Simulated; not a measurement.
**A convergence test on CaTiO3 (Perovskite): k mesh of the density**

How far can the k mesh of the density be lowered for the gap of CaTiO3 (Perovskite)?

Method: DFT, LDA, plane waves, PAW.

Most raw output is cut from this account.

### 1. The starting structure

Symmetry: Pnma, No. 62, orthorhombic system. The conventional cell has a = 5.440 Å, b = 7.639 Å, c = 5.380 Å, α = 90.00°, β = 90.00°, γ = 90.00°. Nearest to Ca lie 10 O at 2.36 to 3.05 Å. Nearest to Ti lie 6 O at 1.95 to 1.96 Å. O has 2 Ti at 1.95 Å and 4 Ca at 2.36 to 3.05 Å nearest. O has 2 Ti at 1.96 Å and 3 Ca at 2.38 to 2.66 Å nearest. Farther neighbours and most contacts between anions are not listed.

The cell and positions come from the Crystallography Open Database and are kept as given unless a step says otherwise. The default PAW set here is soft_2. Its files were made with PBE.

### 2. k mesh of the density: 2×2×2

input.yaml

```yaml
crystal:
  lattice:
    - [5.44, 0.0, 0.0]
    - [0.0, 7.639, 0.0]
    - [0.0, 0.0, 5.38]
  atoms:
    - { symbol: Ca, position: [0.0356, 0.25, 0.00648] }
    - { symbol: Ca, position: [0.9644, 0.75, 0.99352] }
    - { symbol: Ca, position: [0.4644, 0.75, 0.50648] }
    - { symbol: Ca, position: [0.5356, 0.25, 0.49352] }
    - { symbol: Ti, position: [0.5, 0.0, 0.0] }
    - { symbol: Ti, position: [0.5, 0.5, 0.0] }
    - { symbol: Ti, position: [0.0, 0.0, 0.5] }
    - { symbol: Ti, position: [0.0, 0.5, 0.5] }
    - { symbol: O, position: [0.9839, 0.25, 0.5711] }
    - { symbol: O, position: [0.0161, 0.75, 0.4289] }
    - { symbol: O, position: [0.5161, 0.75, 0.0711] }
    - { symbol: O, position: [0.4839, 0.25, 0.9289] }
    - { symbol: O, position: [0.2888, 0.0373, 0.2897] }
    - { symbol: O, position: [0.7112, 0.5373, 0.7103] }
    - { symbol: O, position: [0.2112, 0.9627, 0.7897] }
    - { symbol: O, position: [0.7888, 0.4627, 0.2103] }
    - { symbol: O, position: [0.7112, 0.9627, 0.7103] }
    - { symbol: O, position: [0.2888, 0.4627, 0.2897] }
    - { symbol: O, position: [0.7888, 0.0373, 0.2103] }
    - { symbol: O, position: [0.2112, 0.5373, 0.7897] }
kpoints:
  mp_grid: { grid: [2, 2, 2] }
  band_path:
    path:
      - [0.0, 0.0, 0.0]
      - [0.5, 0.0, 0.0]
      - [0.5, 0.5, 0.0]
      - [0.0, 0.5, 0.0]
      - [0.0, 0.0, 0.5]
      - [0.5, 0.0, 0.5]
      - [0.5, 0.5, 0.5]
      - [0.0, 0.5, 0.5]
    npoints: 1
hamiltonian:
  xc: lda
scf:
  occupations: { method: fixed }
  n_extra_bands: 10
output:
  eigenvalues: true
```

The run is started by

```console
> dft run input.yaml --threads 24 --pin off --max-ram 82944MiB --backend cuda --events-out ev --progress --plain --runs-dir out --devices 1 --max-vram 78GiB
```

Wall time 1.3 s (1 × NVIDIA GB200 (shared by 2 runs) with 24 threads of Arm Neoverse V2, shared host); peak memory 1.1 GiB; 3.5 s of CPU time.

Numbers from this step:

| Property | Result |
| --- | --- |
| gap | 2.295 eV |
| valence top at | Γ |
| conduction bottom at | Γ |
| least direct gap | 2.295 eV |

The gap is direct, at Γ.

### 3. k mesh of the density: 4×4×4 (the default)

Changes to input.yaml since step 2:

```diff
@@ -27,14 +27,10 @@
 kpoints:
-  mp_grid: { grid: [2, 2, 2] }
+  mp_grid: { grid: [4, 4, 4] }
   band_path:
     path:
-      - [0.0, 0.0, 0.0]
-      - [0.5, 0.0, 0.0]
-      - [0.5, 0.5, 0.0]
-      - [0.0, 0.5, 0.0]
-      - [0.0, 0.0, 0.5]
-      - [0.5, 0.0, 0.5]
-      - [0.5, 0.5, 0.5]
-      - [0.0, 0.5, 0.5]
-    npoints: 1
+      - [[0.0, 0.0, 0.0], [0.5, 0.0, 0.0], [0.5, 0.5, 0.0], [0.0, 0.5, 0.0], [0.0, 0.0, 0.0], [0.0, 0.0, 0.5], [0.5, 0.0, 0.5], [0.5, 0.5, 0.5], [0.0, 0.5, 0.5], [0.0, 0.0, 0.5]]
+      - [[0.5, 0.0, 0.0], [0.5, 0.0, 0.5]]
+      - [[0.0, 0.5, 0.0], [0.0, 0.5, 0.5]]
+      - [[0.5, 0.5, 0.0], [0.5, 0.5, 0.5]]
+    npoints: 10
 hamiltonian:
@@ -42,3 +38,3 @@
 scf:
-  occupations: { method: fixed }
+  occupations: { method: fermi_dirac, width: 0.02 }
   n_extra_bands: 10
```

The job ended after 3.4 s (1 × NVIDIA GB200 (shared by 2 runs) with 24 threads; peak memory 1.1 GiB; 7.1 s of CPU time).

This step gave:

| Property | Result |
| --- | --- |
| gap | 2.337 eV |
| valence top at | Γ |
| conduction bottom at | Γ |
| least direct gap | 2.337 eV |

The gap is 2.337 eV, +0.043 eV from the run before at this level.

### 4. k mesh of the density: 6×4×6

input.yaml, the sections that differ from step 3:

```yaml
kpoints:
  mp_grid: { grid: [6, 4, 6] }
  band_path:
    path:
      - [0.0, 0.0, 0.0]
      - [0.5, 0.0, 0.0]
      - [0.5, 0.5, 0.0]
      - [0.0, 0.5, 0.0]
      - [0.0, 0.0, 0.5]
      - [0.5, 0.0, 0.5]
      - [0.5, 0.5, 0.5]
      - [0.0, 0.5, 0.5]
    npoints: 1
scf:
  occupations: { method: fixed }
  n_extra_bands: 10
# crystal, hamiltonian, output: as in step 3
```

Elapsed: 2.2 s, on 1 × NVIDIA GB200 (shared by 2 runs) with 24 threads; peak memory 1.1 GiB; 4.9 s of CPU time.

Numbers from this step:

```yaml
gap: 2.338 eV
valence_top_at: Γ
conduction_bottom_at: Γ
least_direct_gap: 2.338 eV
```

The gap is 2.338 eV, +0.001 eV from the run before at this level.

### 5. The series

Differences are against the last row; a negative gap means that bands overlap, and a run with a band path holds that path's time. Times are wall times on 1 × NVIDIA GB200 (shared by 2 runs) with 24 threads of Arm Neoverse V2, shared host, good to a factor of about two.

| k mesh of the density | gap (eV) | direct gap (eV) | gap error (eV) | energy error (meV/atom) | irreducible k | time |
| --- | --- | --- | --- | --- | --- | --- |
| 2×2×2 | 2.295 | 2.295 | −0.043 | +9.6 | 8 | 1.3 s |
| 4×4×4 | 2.337 | 2.337 | −0.001 | +0.1 | 27 | 3.4 s |
| 6×4×6 | 2.338 | 2.338 | +0.000 | +0.0 | 48 | 2.2 s |

### 6. Results

```json
{"2×2×2": "2.295 eV", "4×4×4": "2.337 eV", "6×4×6": "2.338 eV"}
```

The gap holds to 0.02 eV from 4×4×4 on. At 2×2×2 the gap is off by −0.043 eV and the energy by +10 meV/atom. The gap is read over the mesh and added points near the edges, so meshes differ mainly through the density and, for a hybrid, the exchange operator.

[Paths, hosts, dates, memory and timing lines, banners, echoed tables and standing remarks are left out of the program output.]

[Logs are printed without paths, hosts, clocks, repeated set-up lines and the standing remarks that a program may print on its own settings, such as how far it seeks lower states.]

[Runs of the session that timed out or met a known fault of the program may be left out.]

[Cells called generated may have been cut or substituted from an entry of the Crystallography Open Database or the Materials Project.]

[Hosts, paths, dates, database ids (printed as entryN), source tags and the programs' standing remarks are cut or masked in the printed files.]
